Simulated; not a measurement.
# A breaking trace: apex to apex contact, between Au (111) faces with pyramids

When does the contact break, and what does it conduct before?

The experiment to be reproduced. At 4.2 K the conductance histogram of gold contacts is dominated by one sharp peak at 1 G0 (Thijssen et al., Phys. Rev. Lett. (2006), arXiv:cond-mat/0509376).

Calculated with an electronic-structure code; DFT PBE, plane waves, PAW; relaxation of a junction, electrodes held but for their tips, in the first sound run; inputs show where later runs differ.

### 1. Set-up

The cell holds 62 atoms: 62 Au. Its edges and angles: a = 8.825 Å, b = 8.825 Å, c = 23.927 Å, α = 90.0°, β = 90.0°, γ = 60.0°. Electrodes: Au (111) 3x3 face with a four-atom pyramid; the apex atoms were set 2.647 Å apart. Regions: lower lead, 31 atoms (31 Au); upper lead, 31 atoms (31 Au). The structure is stacked along c, and the current runs across the ab planes.

### 2. Relaxation of the scattering region, displacement 0 Å

The electrodes' tips relax, while 54 atoms stay at the lead's spacing, so that the ends still repeat as a lead.

Input file input.yaml:

```yaml
crystal:
  lattice:
    - [8.8246926292, 0.0, 0.0]
    - [4.4123463146, 7.6424079975, 0.0]
    - [0.0, 0.0, 23.9271530704]
  atoms:
    - { symbol: Au, position: [0.722222222, 0.722222222, 0.0] }
    - { symbol: Au, position: [0.722222222, 0.055555556, 0.0] }
    - { symbol: Au, position: [0.722222222, 0.388888889, 0.0] }
    - { symbol: Au, position: [0.055555556, 0.722222222, 0.0] }
    - { symbol: Au, position: [0.055555556, 0.055555556, 0.0] }
    - { symbol: Au, position: [0.055555556, 0.388888889, 0.0] }
    - { symbol: Au, position: [0.388888889, 0.722222222, 0.0] }
    - { symbol: Au, position: [0.388888889, 0.055555556, 0.0] }
    - { symbol: Au, position: [0.388888889, 0.388888889, 0.0] }
    - { symbol: Au, position: [0.833333333, 0.833333333, 0.100378725] }
    - { symbol: Au, position: [0.833333333, 0.166666667, 0.100378725] }
    - { symbol: Au, position: [0.833333333, 0.5, 0.100378725] }
    - { symbol: Au, position: [0.166666667, 0.833333333, 0.100378725] }
    - { symbol: Au, position: [0.166666667, 0.166666667, 0.100378725] }
    - { symbol: Au, position: [0.166666667, 0.5, 0.100378725] }
    - { symbol: Au, position: [0.5, 0.833333333, 0.100378725] }
    - { symbol: Au, position: [0.5, 0.166666667, 0.100378725] }
    - { symbol: Au, position: [0.5, 0.5, 0.100378725] }
    - { symbol: Au, position: [0.944444444, 0.944444444, 0.20075745] }
    - { symbol: Au, position: [0.944444444, 0.277777778, 0.20075745] }
    - { symbol: Au, position: [0.944444444, 0.611111111, 0.20075745] }
    - { symbol: Au, position: [0.277777778, 0.944444444, 0.20075745] }
    - { symbol: Au, position: [0.277777778, 0.277777778, 0.20075745] }
    - { symbol: Au, position: [0.277777778, 0.611111111, 0.20075745] }
    - { symbol: Au, position: [0.611111111, 0.944444444, 0.20075745] }
    - { symbol: Au, position: [0.611111111, 0.277777778, 0.20075745] }
    - { symbol: Au, position: [0.611111111, 0.611111111, 0.20075745] }
    - { symbol: Au, position: [0.388888889, 0.388888889, 0.301136175] }
    - { symbol: Au, position: [0.722222222, 0.388888889, 0.301136175] }
    - { symbol: Au, position: [0.388888889, 0.722222222, 0.301136175] }
    - { symbol: Au, position: [0.5, 0.5, 0.39448839] }
    - { symbol: Au, position: [0.5, 0.5, 0.505132885] }
    - { symbol: Au, position: [0.611111111, 0.611111111, 0.5984851] }
    - { symbol: Au, position: [0.277777778, 0.611111111, 0.5984851] }
    - { symbol: Au, position: [0.611111111, 0.277777778, 0.5984851] }
    - { symbol: Au, position: [0.388888889, 0.388888889, 0.698863825] }
    - { symbol: Au, position: [0.388888889, 0.722222222, 0.698863825] }
    - { symbol: Au, position: [0.388888889, 0.055555556, 0.698863825] }
    - { symbol: Au, position: [0.722222222, 0.388888889, 0.698863825] }
    - { symbol: Au, position: [0.722222222, 0.722222222, 0.698863825] }
    - { symbol: Au, position: [0.722222222, 0.055555556, 0.698863825] }
    - { symbol: Au, position: [0.055555556, 0.388888889, 0.698863825] }
    - { symbol: Au, position: [0.055555556, 0.722222222, 0.698863825] }
    - { symbol: Au, position: [0.055555556, 0.055555556, 0.698863825] }
    - { symbol: Au, position: [0.5, 0.5, 0.79924255] }
    - { symbol: Au, position: [0.5, 0.833333333, 0.79924255] }
    - { symbol: Au, position: [0.5, 0.166666667, 0.79924255] }
    - { symbol: Au, position: [0.833333333, 0.5, 0.79924255] }
    - { symbol: Au, position: [0.833333333, 0.833333333, 0.79924255] }
    - { symbol: Au, position: [0.833333333, 0.166666667, 0.79924255] }
    - { symbol: Au, position: [0.166666667, 0.5, 0.79924255] }
    - { symbol: Au, position: [0.166666667, 0.833333333, 0.79924255] }
    - { symbol: Au, position: [0.166666667, 0.166666667, 0.79924255] }
    - { symbol: Au, position: [0.611111111, 0.611111111, 0.899621275] }
    - { symbol: Au, position: [0.611111111, 0.944444444, 0.899621275] }
    - { symbol: Au, position: [0.611111111, 0.277777778, 0.899621275] }
    - { symbol: Au, position: [0.944444444, 0.611111111, 0.899621275] }
    - { symbol: Au, position: [0.944444444, 0.944444444, 0.899621275] }
    - { symbol: Au, position: [0.944444444, 0.277777778, 0.899621275] }
    - { symbol: Au, position: [0.277777778, 0.611111111, 0.899621275] }
    - { symbol: Au, position: [0.277777778, 0.944444444, 0.899621275] }
    - { symbol: Au, position: [0.277777778, 0.277777778, 0.899621275] }
kpoints:
  mp_grid: { grid: [2, 2, 1] }
scf:
  occupations: { method: fermi_dirac, width: 0.1 }
hamiltonian:
  xc: pbe
relax:
  constraints:
    - { sites: [0, 1, 2, 3, 4, 5, 6, 7, 8, 9, 10, 11, 12, 13, 14, 15, 16, 17, 18, 19, 20, 21, 22, 23, 24, 25, 26, 35, 36, 37, 38, 39, 40, 41, 42, 43, 44, 45, 46, 47, 48, 49, 50, 51, 52, 53, 54, 55, 56, 57, 58, 59, 60, 61] }
  f_tol: 0.05
  max_steps: 45
```

Launch:

```bash
dft run input.yaml --threads 16 --pin off --max-ram 61440MiB --backend cuda --events-out ev --progress --plain --runs-dir out --max-vram 78GiB
```

Numbers of over 12 decimals in the logs are rounded to 6 here.

Log:

```text
Engine: dft, aarch64-unknown-linux-gnu
Pseudopotentials: kind: paw
Pseudopotential: Au, paw, valence charge 19, recommended cutoff 420 eV (normal), Au.paw
Functional definition: PBE
  parameter kappa = 0.804
  parameter beta = 0.066725
  exchange = pbe_x(kappa = kappa, mu = beta*pi^2/3)
  correlation = pbe_c(beta = beta)
[...]
Crystal: 62 atoms, lattice volume = 1613.693 Å³
Basis set: ecut = 420 eV, 31549 PW (Γ), exchange–correlation on 120×120×320 points (8 copies of the dense FFT grid, shifted against one another)
Bands: 707, of which v1, the nominal top of the filled ones, is band 589 counted from 1 (588 counted from 0)
Symmetry: 12 space group operations
Space group: P-3m1 (ITA 164), of the structure as read, at distance tolerance 1.2e-4 Å
k-points: 2 of 4
Non-local potential: Au, projectors of the file, l = 0: 3, l = 1: 2, l = 2: 2, l = 3: 1
PAW form: soft (Blöchl's): semilocal exchange-correlation on the pseudo side does not see the compensation charge
PAW one-centre angular grid: Au, 590 points (default); XC on 64 Gauss nodes
Initial density: superposition of atomic densities (neutral atoms: chi_scale 0, normalization atom), corrected by the library's trained network
Initial wavefunctions: pseudopotential atomic-orbital guess
[...]
Functional: x = pbe(κ = 0.804, μ = 0.219515), c = pbe(β = 0.066725)
SCF iter   1: F=—  HF=-815247.287571 eV  |F-HF|=—  |Δ(HF+E_count)|=         —  Δρ=3.92e-3  dr2=8.09e0  ethr=1.77e-3  ⟨swp⟩=6.0  Hψ=5303  notcnv=0  defer=62
preconditioner: auto → LDOS  [metal: Δε(μ)=0.051 eV  Ē_g=9.052 eV  σ=0.100 eV  W_gap=0.13  n_scr=486 (ndim 8)  ℏωp=24.1 eV  f_vac=0.269  D(μ)=35.31/eV (n_scr^D=212)  β→1.0]
SCF iter   2: F=—  HF=-815247.072210 eV  |F-HF|=—  |Δ(HF+E_count)|=   2.15e-1  Δρ=1.64e-3  dr2=1.19e-1  ethr=6.87e-4  ⟨swp⟩=2.0  Hψ=1631  notcnv=0  defer=164
[...]
SCF iter   6: F=-815247.079482 eV  HF=-815247.079509 eV  |F-HF|=2.62e-5  |Δ(HF+E_count)|=   1.30e-5  Δρ=2.55e-5  dr2=3.01e-5  ethr=5.31e-9  ⟨swp⟩=3.0  Hψ=5261  notcnv=0
SCF 1 converged in 6 iterations: F = -815247.079482 eV  dr2 = 3.01e-5
  greatest PAW one-centre occupation: 1.000 electrons in one spin orbital (limit 2), on the Au atom at site 42 (counted from 0), in its partial waves of l = 0
relax step   1: F+E_penalty+E_count = -815247.07948246 eV  Δ(F+E_penalty+E_count) = +0.000e0 eV  max|allowed force component| = 6.177e-1 eV/Å  Δτ_max = 0.0000 Å  (6 SCF iters, dr2 threshold 6.25e-5 eV, accepted)
[...]
iter 1 solved again at ethr=7.30e-5 eV; its pass at ethr=3.10e-3 eV (dr2=8.60e-1 eV) is discarded
SCF iter   1: F=—  HF=-815247.401829 eV  |F-HF|=—  |Δ(HF+E_count)|=         —  Δρ=4.63e-3  dr2=6.23e-1  ethr=7.30e-5  ⟨swp⟩=2.0  Hψ=5179  notcnv=0  defer=166
preconditioner: auto → LDOS  [metal: Δε(μ)=0.061 eV  Ē_g=9.140 eV  σ=0.100 eV  W_gap=0.15  n_scr=486 (ndim 8)  ℏωp=24.1 eV  f_vac=0.275  D(μ)=29.86/eV (n_scr^D=186)  β→1.0]
SCF iter   2: F=—  HF=-815247.387420 eV  |F-HF|=—  |Δ(HF+E_count)|=   1.44e-2  Δρ=3.48e-3  dr2=2.95e-1  ethr=5.29e-5  ⟨swp⟩=2.0  Hψ=2388  notcnv=0  defer=166
[...]
SCF iter   6: F=-815247.321263 eV  HF=-815247.321270 eV  |F-HF|=6.40e-6  |Δ(HF+E_count)|=   6.32e-6  Δρ=1.68e-5  dr2=8.49e-6  ethr=2.02e-9  ⟨swp⟩=3.0  Hψ=5128  notcnv=0
SCF 2 converged in 6 iterations: F = -815247.321263 eV  dr2 = 8.49e-6
relax step   2: F+E_penalty+E_count = -815247.32126347 eV  Δ(F+E_penalty+E_count) = -2.418e-1 eV  max|allowed force component| = 3.803e-1 eV/Å  Δτ_max = 0.1950 Å  (6 SCF iters, dr2 threshold 2.38e-5 eV, accepted)
[...]
SCF iter   1: F=—  HF=-815247.398538 eV  |F-HF|=—  |Δ(HF+E_count)|=         —  Δρ=1.62e-3  dr2=6.72e-2  ethr=6.43e-5  ⟨swp⟩=5.0  Hψ=3534  notcnv=0  defer=163
[...]
SCF iter   6: F=-815247.403988 eV  HF=-815247.403990 eV  |F-HF|=2.04e-6  |Δ(HF+E_count)|=   3.09e-6  Δρ=6.90e-6  dr2=2.41e-6  ethr=7.67e-10  ⟨swp⟩=4.0  Hψ=4353  notcnv=0
SCF 3 converged in 6 iterations: F = -815247.403988 eV  dr2 = 2.41e-6
relax step   3: F+E_penalty+E_count = -815247.40398790 eV  Δ(F+E_penalty+E_count) = -8.272e-2 eV  max|allowed force component| = 5.752e-2 eV/Å  Δτ_max = 0.0687 Å  (6 SCF iters, dr2 threshold 9.04e-6 eV, accepted)
[...]
SCF 4 converged in 6 iterations: F = -815247.405933 eV  dr2 = 3.11e-8
relax step   4: F+E_penalty+E_count = -815247.40593274 eV  Δ(F+E_penalty+E_count) = -1.945e-3 eV  max|allowed force component| = 1.018e-2 eV/Å  Δτ_max = 0.0108 Å  (6 SCF iters, accepted)
SCF converged after 6 iterations
[...]
F+E_penalty+E_count = -815247.40593274 eV   max|allowed force component| = 1.018e-2 eV/Å
  atoms:
    - { symbol: Au, position: [0.722222, 0.722222, 0.0] }
    - { symbol: Au, position: [0.722222222, 0.055556, 0.0] }
    - { symbol: Au, position: [0.722222, 0.388889, 0.0] }
    - { symbol: Au, position: [0.055556, 0.722222, 0.0] }
    - { symbol: Au, position: [0.055556, 0.055556, 0.0] }
    - { symbol: Au, position: [0.055556, 0.388889, 0.0] }
    - { symbol: Au, position: [0.388889, 0.722222, 0.0] }
    - { symbol: Au, position: [0.388889, 0.055556, 0.0] }
    - { symbol: Au, position: [0.388889, 0.388889, 0.0] }
    - { symbol: Au, position: [0.833333, 0.833333, 0.100378725] }
    - { symbol: Au, position: [0.833333, 0.166666667, 0.100378725] }
    - { symbol: Au, position: [0.833333, 0.500000, 0.100378725] }
    - { symbol: Au, position: [0.166667, 0.833333333, 0.100378725] }
    - { symbol: Au, position: [0.166667, 0.166667, 0.100378725] }
    - { symbol: Au, position: [0.166667, 0.500000, 0.100378725] }
    - { symbol: Au, position: [0.5, 0.833333333, 0.100378725] }
    - { symbol: Au, position: [0.5, 0.166666667, 0.100378725] }
    - { symbol: Au, position: [0.500000, 0.500000, 0.100378725] }
    - { symbol: Au, position: [0.944444, 0.944444, 0.20075745] }
    - { symbol: Au, position: [0.944444, 0.277778, 0.20075745] }
    - { symbol: Au, position: [0.944444, 0.611111, 0.20075745] }
    - { symbol: Au, position: [0.277778, 0.944444, 0.20075745] }
    - { symbol: Au, position: [0.277778, 0.277778, 0.20075745] }
    - { symbol: Au, position: [0.277778, 0.611111111, 0.20075745] }
    - { symbol: Au, position: [0.611111, 0.944444, 0.20075745] }
    - { symbol: Au, position: [0.611111, 0.277778, 0.20075745] }
    - { symbol: Au, position: [0.611111, 0.611111111, 0.20075745] }
    - { symbol: Au, position: [0.391563, 0.391563, 0.295596] }
    - { symbol: Au, position: [0.716875, 0.391563, 0.295596] }
    - { symbol: Au, position: [0.391563, 0.716875, 0.295596] }
    - { symbol: Au, position: [0.500000, 0.500000, 0.391939] }
    - { symbol: Au, position: [0.500000, 0.500000, 0.507682] }
    - { symbol: Au, position: [0.608437, 0.608437, 0.604025] }
    - { symbol: Au, position: [0.283125, 0.608437, 0.604025] }
    - { symbol: Au, position: [0.608437, 0.283125, 0.604025] }
    - { symbol: Au, position: [0.388889, 0.388889, 0.698863825] }
    - { symbol: Au, position: [0.388889, 0.722222, 0.698863825] }
    - { symbol: Au, position: [0.388889, 0.055556, 0.698863825] }
    - { symbol: Au, position: [0.722222, 0.388889, 0.698863825] }
    - { symbol: Au, position: [0.722222, 0.722222, 0.698863825] }
[...]
- { symbol: Au, position: [0.166667, 0.500000, 0.79924255] }
    - { symbol: Au, position: [0.166667, 0.833333333, 0.79924255] }
    - { symbol: Au, position: [0.166667, 0.166667, 0.79924255] }
    - { symbol: Au, position: [0.611111, 0.611111111, 0.899621] }
    - { symbol: Au, position: [0.611111, 0.944444, 0.899621] }
    - { symbol: Au, position: [0.611111, 0.277778, 0.899621] }
    - { symbol: Au, position: [0.944444, 0.611111, 0.899621] }
    - { symbol: Au, position: [0.944444, 0.944444, 0.899621] }
    - { symbol: Au, position: [0.944444, 0.277778, 0.899621] }
    - { symbol: Au, position: [0.277778, 0.611111111, 0.899621] }
    - { symbol: Au, position: [0.277778, 0.944444, 0.899621] }
    - { symbol: Au, position: [0.277778, 0.277778, 0.899621] }
```

Wall time 5.1 s (1 × NVIDIA GB200 with 16 threads of Arm Neoverse V2, shared host); peak memory 1.5 GiB; 10 s of CPU time.

Step by step:

```tsv
step	energy less that of the first step (eV)	largest force component (eV/Å)
1	0.0000	0.6177
2	-0.2418	0.3803
3	-0.3245	0.0575
4	-0.3265	0.0102
```

The run keeps the 12 symmetry operations that it works with, so distortions that break them were not tested.

The atoms that moved most (Å):

```tsv
atom	dx	dy	dz	length
Au30	0.000	-0.041	-0.133	0.139
Au28	0.035	0.020	-0.133	0.139
Au29	-0.035	0.020	-0.133	0.139
Au34	0.035	-0.020	0.133	0.139
Au35	0.000	0.041	0.133	0.139
Au33	-0.035	-0.020	0.133	0.139
Au31	0.000	0.000	-0.061	0.061
Au32	0.000	0.000	0.061	0.061
```

Numbers from this step:

```yaml
energy_at_zero_smearing: -815246.9095 eV
```

The largest force component on a free atom ends at 0.010 eV/Å, under the limit of 0.05. The apex atoms end 2.77 Å apart.

(Continued in part 2 of 7.)

[Logs are printed without paths, hosts, clocks, repeated set-up lines and the standing remarks that a program may print on its own settings, such as how far it seeks lower states.]

[Hosts, paths, dates, database ids (printed as entryN), source tags and the programs' standing remarks are cut or masked in the printed files.]
